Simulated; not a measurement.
Entries from a set of simulations; values are calculated unless marked as measured.

```
! title: Lattice dynamics of Ti (Im-3m, 1 atom in the cell)
! method: DFT PBEsol, scalar-relativistic, plane waves, PAW
! program: unnamed code
! settings of one run: cutoff 420 eV, 20×20×20 k-mesh, 4×4×4 q-mesh, Methfessel-Paxton occupations, smearing width 0.15 eV
! cost: 4 runs, 2.8 min in all on 4 threads of Arm Neoverse V1, shared host (the runs of this entry)
! notes: This is not the structure that Ti takes at ambient pressure and room temperature (hexagonal, No. 194); it is a model or a phase of other conditions. The program’s warnings: vibrations at or below zero. With no gap, or one that is small against the smearing, the frequencies hang on the k mesh and the smearing, most of all near Kohn anomalies. These are harmonic frequencies at zero temperature: anharmonic shifts, linewidths and thermal expansion are left out.
! space group after relaxation (within 0.01 Å): Im-3m
! volume per atom: 16.5 Å³
! electronic character: no gap on this mesh
! lowest mode on the q mesh (acoustic modes at Γ apart): -165 cm⁻¹
! highest frequency on the path or at a solved wavevector: 223 cm⁻¹
! imaginary modes on the 4×4×4 q mesh: yes
CELL_PARAMETERS angstrom
-1.60435 1.60435 1.60435
1.60435 -1.60435 1.60435
1.60435 1.60435 -1.60435
ATOMIC_POSITIONS crystal
Ti 0.00000 0.00000 0.00000
```

[Logs are printed without paths, hosts, clocks, repeated set-up lines and the standing remarks that a program may print on its own settings, such as how far it seeks lower states.]

[Hosts, paths, dates, database ids (printed as entryN), source tags and the programs' standing remarks are cut or masked in the printed files.]
